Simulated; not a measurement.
# The (100) face of bcc Mo (8-atom slab): surface electronic structure

Wanted: the bands by layer, the work function or ionisation potential, and valence spectra of the (100) face of bcc Mo (8-atom slab).

Method: DFT, PBEsol, plane-wave PAW, default files, scalar-relativistic.

## 1. The starting structure

The cell holds 8 atoms: 8 Mo. Its edges and angles: a = 3.147 Å, b = 3.147 Å, c = 24.014 Å, α = 90.0°, β = 90.0°, γ = 90.0°. It derives from Mo. How the cell was made: stoichiometric; both faces alike. Regions: L1, 1 atom (1 Mo); L2, 1 atom (1 Mo); L3, 1 atom (1 Mo); mid, 2 atoms (2 Mo); rest, 3 atoms (3 Mo). Vacuum lies along c.

## 2. Layer-resolved bands, DOS and potential

This is the main run. States are solved along the surface zone's path and weighed by where they lie along the normal, since photoemission sees the top layers.

The input, input.yaml:

```yaml
crystal:
  lattice:
    - [3.14683, 0.0, 0.0]
    - [0.0, 3.14683, 0.0]
    - [0.0, 0.0, 24.013905]
  atoms:
    - { symbol: Mo, position: [1.0, 1.0, 0.7195441911] }
    - { symbol: Mo, position: [0.5, 0.5, 0.6636009088] }
    - { symbol: Mo, position: [1.0, 1.0, 0.5957667952] }
    - { symbol: Mo, position: [0.5, 0.5, 0.532760499] }
    - { symbol: Mo, position: [1.0, 1.0, 0.467239501] }
    - { symbol: Mo, position: [0.5, 0.5, 0.4042332048] }
    - { symbol: Mo, position: [1.0, 1.0, 0.3363990912] }
    - { symbol: Mo, position: [0.5, 0.5, 0.2804558089] }
kpoints:
  mp_grid: { grid: [12, 12, 1] }
scf:
  occupations: { method: fermi_dirac, width: 0.05 }
  n_extra_bands: 9
hamiltonian:
  xc: pbesol
  pseudopotentials: { kind: paw }
output:
  forces: true
  write_potential: true
  volumetric_format: []
  dos:
    projected: true
    de: 0.05
    e_range: [-30, 12]
    method: { smearing: { sigma: 0.15, scheme: gaussian } }
  eigenstates:
    kpoints:
      - [0.5, 0.5, 0.0]
      - [0.475, 0.475, 0.0]
      - [0.45, 0.45, 0.0]
      - [0.425, 0.425, 0.0]
      - [0.4, 0.4, 0.0]
      - [0.375, 0.375, 0.0]
      # [... 40 more points ...]
      - [0.5, 0.42857143, 0.0]
      - [0.5, 0.46428571, 0.0]
    e_range: [-8.0, 4.0]
    unfold:
      supercell_matrix: [[1, 0, 0], [0, 1, 0], [0, 0, 1]]
      layers:
        axis: 3
        edges: [0.113885, 0.370316, 0.410139, 0.589861, 0.629683, 0.886114]
```

Command:

```bash
$ dft run input.yaml --threads 4 --pin off --max-ram 8192MiB --backend cpu --events-out ev --progress --plain --runs-dir out
```

Numbers of over 12 decimals in the logs are rounded to 6 here.

Log:

```text
scf.n_extra_bands = 9 over 56 filled bands (N_el = 112.0): the run solves 65 bands
Engine: dft, x86_64-unknown-linux-gnu
Pseudopotentials: kind: paw
Pseudopotential: Mo, paw, valence charge 14, recommended cutoff 420 eV (normal), Mo.paw
Functional definition: PBEsol
  exchange = pbesol_x
  correlation = pbesol_c
Crystal: 8 atoms, lattice volume = 237.799 Å³
Basis set: ecut = 420 eV, 4697 PW (Γ), exchange–correlation on 48×48×324 points (8 copies of the dense FFT grid, shifted against one another)
Bands: 65, of which v1, the nominal top of the filled ones, is band 56 counted from 1 (55 counted from 0)
Symmetry: 16 space group operations
Space group: P4/nmm (ITA 129), of the structure as read, at distance tolerance 6.2e-5 Å
k-points: 28 of 144
Non-local potential: Mo, projectors of the file, l = 0: 3, l = 1: 2, l = 2: 2, l = 3: 1
PAW form: soft (Blöchl's): semilocal exchange-correlation on the pseudo side does not see the compensation charge
PAW frozen core: Mo, regenerated for the run's functional, and the local potential with it (the file was generated under x = pbe(κ = 0.804, μ = 0.219515), c = pbe(β = 0.066725))
PAW one-centre angular grid: Mo, 590 points (default); XC on 64 Gauss nodes
Initial density: superposition of atomic densities (neutral atoms: chi_scale 0, normalization atom), corrected by the library's trained network
Initial wavefunctions: pseudopotential atomic-orbital guess
Functional: x = pbesol(κ = 0.804, μ = 0.123457), c = pbesol(β = 0.046)
SCF iter   1: F=—  HF=-39175.422431 eV  |F-HF|=—  |Δ(HF+E_count)|=         —  Δρ=8.12e-3  dr2=4.41e-1  ethr=1.77e-3  ⟨swp⟩=9.0  Hψ=8486  notcnv=0
preconditioner: auto → LDOS  [metal: Δε(μ)=0.017 eV  Ē_g=3.828 eV  σ=0.050 eV  W_gap=0.08  n_scr=62 (ndim 8)  ℏωp=16.7 eV  f_vac=0.421  D(μ)=7.19/eV (n_scr^D=52)  β→1.0]
SCF iter   2: F=—  HF=-39175.398093 eV  |F-HF|=—  |Δ(HF+E_count)|=   2.43e-2  Δρ=5.04e-3  dr2=1.17e-1  ethr=3.93e-4  ⟨swp⟩=2.6  Hψ=2979  notcnv=0  defer=17
SCF iter   3: F=—  HF=-39175.385155 eV  |F-HF|=—  |Δ(HF+E_count)|=   1.29e-2  Δρ=1.77e-3  dr2=2.05e-2  ethr=1.05e-4  ⟨swp⟩=2.2  Hψ=2692  notcnv=0  defer=17
SCF iter   4: F=—  HF=-39175.383828 eV  |F-HF|=—  |Δ(HF+E_count)|=   1.33e-3  Δρ=4.34e-4  dr2=8.03e-4  ethr=1.83e-5  ⟨swp⟩=2.4  Hψ=2478  notcnv=0  defer=17
SCF iter   5: F=—  HF=-39175.383712 eV  |F-HF|=—  |Δ(HF+E_count)|=   1.16e-4  Δρ=1.31e-4  dr2=6.86e-5  ethr=7.17e-7  ⟨swp⟩=2.7  Hψ=2643  notcnv=0  defer=17
SCF iter   6: F=—  HF=-39175.384073 eV  |F-HF|=—  |Δ(HF+E_count)|=   3.61e-4  Δρ=4.24e-5  dr2=1.06e-5  ethr=6.12e-8  ⟨swp⟩=2.7  Hψ=3046  notcnv=0  defer=17
SCF iter   7: F=—  HF=-39175.384075 eV  |F-HF|=—  |Δ(HF+E_count)|=   2.29e-6  Δρ=1.52e-5  dr2=1.22e-6  ethr=9.44e-9  ⟨swp⟩=2.1  Hψ=2389  notcnv=0  defer=17
SCF iter   8: F=-39175.384075 eV  HF=-39175.384075 eV  |F-HF|=5.17e-8  |Δ(HF+E_count)|=   2.22e-7  Δρ=3.96e-6  dr2=8.52e-8  ethr=8.93e-11  ⟨swp⟩=15.9  Hψ=16772  notcnv=0
SCF 1 converged in 8 iterations: F = -39175.384075 eV  dr2 = 8.52e-8
  greatest PAW one-centre occupation: 0.999 electrons in one spin orbital (limit 2), on the Mo atom at site 7 (counted from 0), in its partial waves of l = 0
NSCF: frozen V_eff on 48 k-points
WARN: The output density's exchange-correlation potential varies sharply where the density is thin. Do not read a vacuum level from v_tot or v_xc, or from such a field of the output density. On a cell that repeats whose density bears no net charge and no dipole along the vacuum's axis use v_es (v_loc + v_h of the components); under efield.dipole_correction with no amplitude use v_es + v_field, which holds any externa [...]
SCF converged after 8 iterations
Free energy (F): -39175.384075 eV
Harris-Foulkes:  -39175.384075 eV  (|F-HF|=5.17e-8)
Internal energy: -39175.326400 eV  (E = F + TS)
E sigma→0 (E₀):  -39175.355237 eV
Entropy (-TS):   -0.057676 eV (-7.209 meV/atom)
Fermi energy:    9.143058 eV
--- Per-component energies (eV) ---
  E_band       = -1744.951596
  E_kinetic    = 3529.967009
  E_local      = -117027.298110  (includes V_loc(G=0)·N_el)
  E_nonlocal   = 1163.197975
  E_hartree    = 56788.692762
  E_xc         = -1456.389509
  E_vxc        = -1823.994221  (∫ρ·V_xc dr)
  E_paw        = -25152.588670  (= ΣΔE_a)
  E_vpaw       = -1164.175897  (= ΣTr[D̂ρ^β])
  E_aug_tail   = 0.000310  (compensation charges beyond the density's cutoff)
  E_ewald      = 42977.417440
  E_core_change = 1.674395  (= ΣΔE_core)
  E_smearing   = -0.057676  (= −TS)
  E_closure    = -0.000000  (closes the sum)
  Σ components = -39175.384075   (vs F -39175.384075, Δ=0.00e0)
--- Forces (eV/Å), atoms counted from 1 ---
  atom   1  Mo     0.00000000     0.00000000     0.06597487
  atom   2  Mo     0.00000000     0.00000000    -0.01110155
  atom   3  Mo     0.00000000     0.00000000    -0.07265692
  atom   4  Mo     0.00000000    -0.00000000     0.32748508
  atom   5  Mo     0.00000000    -0.00000000    -0.32748508
  atom   6  Mo     0.00000000     0.00000000     0.07265692
  atom   7  Mo     0.00000000     0.00000000     0.01110155
  atom   8  Mo     0.00000000     0.00000000    -0.06597487
  max |Σ_I F_I| component: 2.78e-17 eV/Å
--- Band table (eV; the first three rows and the last of 28) ---
  k-point 0: bands = [... 52 lower, 8.2774, 8.6250, 8.7220, 8.7220, 9.0983, 9.1212, 9.1287, 9.2907, ... 5 higher]
  k-point 1: bands = [... 52 lower, 8.5096, 8.6497, 8.7213, 8.8763, 8.9990, 9.0688, 9.2373, 9.3416, ... 5 higher]
  k-point 2: bands = [... 52 lower, 8.4301, 8.5808, 8.5973, 8.9899, 9.1420, 9.3942, 9.6148, 9.7452, ... 5 higher]
  k-point 27: bands = [... 52 lower, 9.4900, 9.4900, 10.5759, 10.5759, 11.0198, 11.0198, 11.3159, 11.3159, ... 5 higher]
```

Wall time 16 s (4 threads of Intel Xeon at 2.80GHz (Skylake/Cascade Lake), shared host); peak memory 0.96 GiB.

The column dr2 measures how far the density is from self-consistency, as an energy; F and HF (Harris–Foulkes) agree once it is small.

This step gave:

* free energy: -39175.3841 eV
* energy at zero smearing: -39175.3552 eV
* smearing term TS: 0.05768 eV
* Fermi energy: 9.143 eV
* symmetry operations: 16
* zero of energy: Fermi level
* share of occupied states in no projected shell: 0.0114 of the occupied states in the window
* DOS at the Fermi level: 7.027 states/eV/cell
* work function, upper face: 3.943 eV
* work function, lower face: 3.943 eV

A(k,E), total over k along the path and E. Zero: Fermi level.

Ten even steps from '_' (0.0 eV⁻¹) to '@' (12.0 eV⁻¹), each cell a mean:
```
____--::__::::::--::::--..----==**------......::::::::..____
::____==::......--====::------==::------==--------..__::..::
..::__..==--....::--==####**++--::::::::----------..::__::..
____::__..--====++**##**++**++--::--====::..====--++..::____
::......______....::--++++++==========--++**====--::--....::
..--::::::::::..::..::##@@##==--====::::..____..::====----..
::::==++==------::++##++--++****++++**==::::----------==::::
--++++++++::--==**++--..____--==----::==++++..__::------++--
++----==##%%**++++::__________::==------::::--==--......--++
==++++**##@@**==..__________....::--==--++**##++++**%%##++==
@@%%##**==++@@++====--------::..__..::**##****####++==**%%@@
..::::--==----++--::::::::::--::::..----......::--====--::..
::::------==========--::::::::======--::::------++**==--::::
::..........::--++--::----------++==::::....::--==--::....::
..::--::..........====::::::==++==--==----------..__::--::..
::..________........::======--....::--------::__________..::
______________......................________________________
________________..__..........__..__________________________
__________________..__________..____________________________
____________________..........______________________________
____________________________________________________________
____________________________________________________________
```
Columns: k along the path (Å⁻¹) from 0 to 3.41; rows upwards: E (eV) from -7.7 to 0.981.

A(k,E), top over k along the path and E. Zero: Fermi level.

Ten even steps from '0' (0.01 eV⁻¹) to '9' (3.48 eV⁻¹), each cell a mean:
```
005212321122123452221012232210
200631223442233312223333421202
010164222348975321112224413010
001014668897676423331144351100
211000022335554543335533322012
122222212114552234221000133331
225533321353124554742232233422
466642223420001332235510123464
643488655100000133332134211246
344457531000001122334565568743
554435865433322201145556653445
011232243222233222431112343210
222222233321112455312222332222
110010113223332232221123211011
011100011343224422333321000110
000000001012331111111110000000
000000000100000100000000000000
000000000011111000000000000000
000000000000000000000000000000
000000000000000000000000000000
000000000000000000000000000000
000000000000000000000000000000
```
Columns: k along the path (Å⁻¹) from 0 to 3.41; rows upwards: E (eV) from -7.7 to 0.981.

A(k,E), middle over k along the path and E. Zero: Fermi level.

Ten even steps from '_' (0.0 eV⁻¹) to '@' (6.1 eV⁻¹), each cell a mean:
```
______________..--::..::__::::--==::--::..____::::__________
::______________..----......::::::------::::::::..________::
__::______________..::--------::::::....::--::....______::__
____::__________....::::::::......::----....::::....__::____
..__....__________..::----::::....::--::--==----::..::..__..
......::..__..__....::**%%**--::::::....________::----::....
____::::::::::::::++**==::==++====----::....::::::::::::..__
..::::--==::--++++==::______::--::....::--::____::--::......
::..::--==++==----..__________::--::..........::::..__....::
----====**%%++::________________..--::..::====::::--++==----
@@%%##++----++--::::::::::......____::++++++++++==----**%%@@
..::::----::::--::............______..............::==--::..
__....::::====--::--::......::::..::::::::------==++::....__
______........::==....::::::::::==--::....__..::====::______
..::--::......__..--::......::==------::....::--..__::--::..
::..________....____::------::....::--------::__________..::
______________....______..______....________________________
________________..______________..__________________________
__________________....________..____________________________
____________________..........______________________________
____________________________________________________________
____________________________________________________________
```
Columns: k along the path (Å⁻¹) from 0 to 3.41; rows upwards: E (eV) from -7.7 to 0.981.

Peaks of A(k,E) at the labelled points: for each region the eleven nearest the zero at most, each over 6 % of that point's highest, and the highest may be left out; weight and spread sum the levels within three half widths or 0.3 eV, so near peaks share levels. Peaks of the spectral function, the first 40 of 78 rows:

| point | weight on | E (eV) | A (1/eV) | weight near the peak | rms spread of levels (eV) |
| --- | --- | --- | --- | --- | --- |
| M | total | -4.16 | 8.271 | 2 | 0 |
| M | total | -3.18 | 20.09 | 6 | 0.04 |
| M | total | -2.82 | 9.51 | 2 | 0 |
| M | total | -2.26 | 15.67 | 4 | 0.019 |
| M | total | -1.76 | 8.572 | 2 | 0 |
| M | total | -0.92 | 8.1 | 2 | 0 |
| M | total | 0.34 | 8.083 | 2 | 0 |
| M | top | -4.16 | 2.278 | 0.558 | 0 |
| M | top | -3.14 | 3.617 | 0.971 | 0.032 |
| M | top | -2.82 | 2.313 | 0.496 | 0 |
| M | top | -2.26 | 5.293 | 1.362 | 0.019 |
| M | top | -1.76 | 3.177 | 0.752 | 0 |
| M | top | -0.92 | 2.317 | 0.571 | 0 |
| M | top | 0.34 | 1.631 | 0.399 | 0 |
| M | middle | -4.16 | 1.54 | 0.35 | 0 |
| M | middle | -3.2 | 10.22 | 3.143 | 0.042 |
| M | middle | -2.84 | 3.267 | 1.489 | 0.151 |
| M | middle | -2.26 | 3.302 | 0.821 | 0.019 |
| M | middle | -1.76 | 1.657 | 0.374 | 0 |
| M | middle | -0.92 | 2.424 | 0.599 | 0 |
| M | middle | 0.34 | 3.757 | 0.939 | 0 |
| Γ | total | -3.92 | 4.577 | 1 | 0 |
| Γ | total | -3.48 | 5.063 | 3 | 0.116 |
| Γ | total | -3.24 | 8.216 | 3 | 0.116 |
| Γ | total | -1.54 | 5.525 | 2 | 0.121 |
| Γ | total | -1.2 | 17.92 | 6 | 0.076 |
| Γ | total | -0.86 | 10.23 | 3 | 0.089 |
| Γ | total | -0.44 | 10.81 | 3 | 0.046 |
| Γ | total | -0.02 | 13.87 | 5 | 0.086 |
| Γ | total | 0.14 | 10.99 | 6 | 0.149 |
| Γ | total | 0.38 | 5.625 | 3 | 0.11 |
| Γ | top | -3.92 | 0.922 | 0.187 | 0 |
| Γ | top | -3.48 | 1.891 | 0.906 | 0.124 |
| Γ | top | -3.24 | 2.094 | 0.906 | 0.124 |
| Γ | top | -1.54 | 0.909 | 0.34 | 0.12 |
| Γ | top | -1.16 | 2.485 | 1.566 | 0.159 |
| Γ | top | -1.06 | 2.544 | 1.566 | 0.159 |
| Γ | top | -0.86 | 2.994 | 0.982 | 0.092 |
| Γ | top | -0.42 | 3.765 | 1.021 | 0.044 |
| Γ | top | -0.02 | 5.661 | 1.924 | 0.082 |

The DOS has structure finer than the step of the table below, so its rows give means over 0.25 eV, whole bins alone (the curve runs from -8.72 to 0.775 eV). Peaks (eV: height): total -3.925: 11.4, -3.125: 13.9, -1.625: 11.7, -0.425: 10.5; Mo 4d -3.925: 9.52, -3.125: 13.0, -1.625: 10.1, -0.425: 9.64; Mo 5s -4.725: 2.11, -3.825: 1.76, -3.325: 1.09, -1.525: 1.33; Mo 5p* -3.125: 0.229, -1.725: 0.366, -0.025: 0.400, 0.375: 0.375.

* holds the states left over by the projection beside any projected weight of its own. DOS against E, zero at the Fermi level; means over each step; values in states/eV/cell:

| E (eV) | total | Mo 4d | Mo 5s | Mo 5p* |
| --- | --- | --- | --- | --- |
| -7.50 | 0 | 0 | 0 | 0 |
| -7.25 | 0.00115 | 0 | 0.00114 | 1.0e-5 |
| -7.00 | 0.0613 | 1.9e-4 | 0.0605 | 6.6e-4 |
| -6.75 | 0.261 | 0.00129 | 0.256 | 0.00349 |
| -6.50 | 0.261 | 0.00305 | 0.253 | 0.00484 |
| -6.25 | 0.451 | 0.0102 | 0.430 | 0.0112 |
| -6.00 | 0.485 | 0.0169 | 0.455 | 0.0131 |
| -5.75 | 0.779 | 0.0512 | 0.703 | 0.0247 |
| -5.50 | 1.02 | 0.183 | 0.804 | 0.0316 |
| -5.25 | 1.82 | 1.04 | 0.751 | 0.0350 |
| -5.00 | 4.93 | 3.47 | 1.38 | 0.0768 |
| -4.75 | 7.41 | 5.33 | 1.96 | 0.123 |
| -4.50 | 7.78 | 6.24 | 1.42 | 0.121 |
| -4.25 | 8.33 | 7.03 | 1.16 | 0.138 |
| -4.00 | 10.2 | 8.67 | 1.34 | 0.175 |
| -3.75 | 9.08 | 7.52 | 1.40 | 0.159 |
| -3.50 | 8.43 | 7.37 | 0.915 | 0.146 |
| -3.25 | 12.9 | 11.7 | 0.943 | 0.211 |
| -3.00 | 13.3 | 12.6 | 0.404 | 0.225 |
| -2.75 | 11.9 | 11.4 | 0.292 | 0.210 |
| -2.50 | 9.95 | 9.45 | 0.303 | 0.191 |
| -2.25 | 8.80 | 8.10 | 0.516 | 0.187 |
| -2.00 | 9.35 | 8.51 | 0.595 | 0.244 |
| -1.75 | 11.2 | 9.88 | 0.946 | 0.351 |
| -1.50 | 10.7 | 9.16 | 1.23 | 0.350 |
| -1.25 | 7.71 | 6.55 | 0.836 | 0.330 |
| -1.00 | 5.77 | 4.73 | 0.740 | 0.308 |
| -0.75 | 6.93 | 5.92 | 0.717 | 0.290 |
| -0.50 | 9.53 | 8.72 | 0.550 | 0.263 |
| -0.25 | 8.85 | 8.09 | 0.498 | 0.254 |
| 0.00 | 6.99 | 6.05 | 0.577 | 0.362 |
| 0.25 | 6.31 | 5.32 | 0.655 | 0.328 |
| 0.50 | 5.88 | 4.99 | 0.589 | 0.302 |

This run's widths, added to any smearing of the DOS itself: Gaussian 0.15 eV, Lorentzian 0.1 eV. Intensity against binding energy, zero at the Fermi level; values in % of the maximum within 13 eV:

| binding energy (eV) | 21.2 eV | 40.8 eV | 1486.7 eV | 8047.8 eV |
| --- | --- | --- | --- | --- |
| -1.0 | 0.867 | 0.937 | 0.868 | 0.941 |
| -0.5 | 1.89 | 2.07 | 1.89 | 2.00 |
| 0.0 | 29.3 | 32.5 | 29.1 | 30.2 |
| 0.5 | 68.7 | 77.9 | 67.5 | 67.1 |
| 1.0 | 42.5 | 45.0 | 43.6 | 55.4 |
| 1.5 | 73.0 | 75.0 | 74.8 | 90.7 |
| 2.0 | 70.1 | 72.0 | 70.5 | 71.5 |
| 2.5 | 78.1 | 81.4 | 77.3 | 68.1 |
| 3.0 | 98.9 | 99.2 | 98.7 | 87.7 |
| 3.5 | 63.2 | 64.6 | 64.5 | 76.8 |
| 4.0 | 67.7 | 66.8 | 70.4 | 92.0 |
| 4.5 | 49.9 | 48.6 | 53.2 | 82.7 |
| 5.0 | 27.7 | 26.6 | 31.1 | 63.6 |
| 5.5 | 3.50 | 3.50 | 5.63 | 28.5 |
| 6.0 | 1.08 | 1.13 | 2.36 | 16.3 |
| 6.5 | 0.594 | 0.624 | 1.33 | 9.35 |
| 7.0 | 0.388 | 0.399 | 0.607 | 2.98 |
| 7.5 | 0.285 | 0.288 | 0.317 | 0.637 |
| 8.0 | 0.223 | 0.226 | 0.241 | 0.415 |
| 8.5 | 0.181 | 0.183 | 0.192 | 0.308 |

Maxima picked by a test of local sharpness, so broad peaks and shoulders can be missing; peaks within 0.45 eV of a curve's cut are left out. Valence peaks, by row:

| photon energy (eV) | binding energy (eV) | height (% of the maximum within 13 eV) | main shell | its share (%) |
| --- | --- | --- | --- | --- |
| 21.2 | 3.9 | 70.22 | Mo 4d | 99.76 |
| 21.2 | 3.05 | 100 | Mo 4d | 99.89 |
| 21.2 | 1.7 | 79.22 | Mo 4d | 99.77 |
| 21.2 | 0.4 | 71.68 | Mo 4d | 99.84 |
| 40.8 | 3.9 | 69.74 | Mo 4d | 99.51 |
| 40.8 | 3.05 | 100 | Mo 4d | 99.85 |
| 40.8 | 1.7 | 81.46 | Mo 4d | 99.69 |
| 40.8 | 0.4 | 81.92 | Mo 4d | 99.83 |
| 1487 | 3.9 | 73.36 | Mo 4d | 94.14 |
| 1487 | 3.1 | 100 | Mo 4d | 98.04 |
| 1487 | 1.7 | 80.46 | Mo 4d | 96.15 |
| 1487 | 0.4 | 70.15 | Mo 4d | 97.55 |
| 8048 | 6.65 | 9.601 | Mo 5s | 95.99 |
| 8048 | 5.55 | 28.76 | Mo 5s | 92.42 |
| 8048 | 4.7 | 91.64 | Mo 5s | 63.87 |
| 8048 | 3.9 | 100 | Mo 4d | 51.01 |
| 8048 | 3.2 | 97.17 | Mo 4d | 71.54 |
| 8048 | 1.6 | 94.36 | Mo 4d | 59.57 |
| 8048 | 0.45 | 68.57 | Mo 4d | 72.85 |

(Continued in part 2 of 2.)

[Logs are printed without paths, hosts, clocks, repeated set-up lines and the standing remarks that a program may print on its own settings, such as how far it seeks lower states.]

[Hosts, paths, dates, database ids (printed as entryN), source tags and the programs' standing remarks are cut or masked in the printed files.]

[Maps of the electrostatic potential energy from the program leave out the sawtooth potential of an applied field or a dipole correction, so their vacuum need not be flat; work functions include it.]
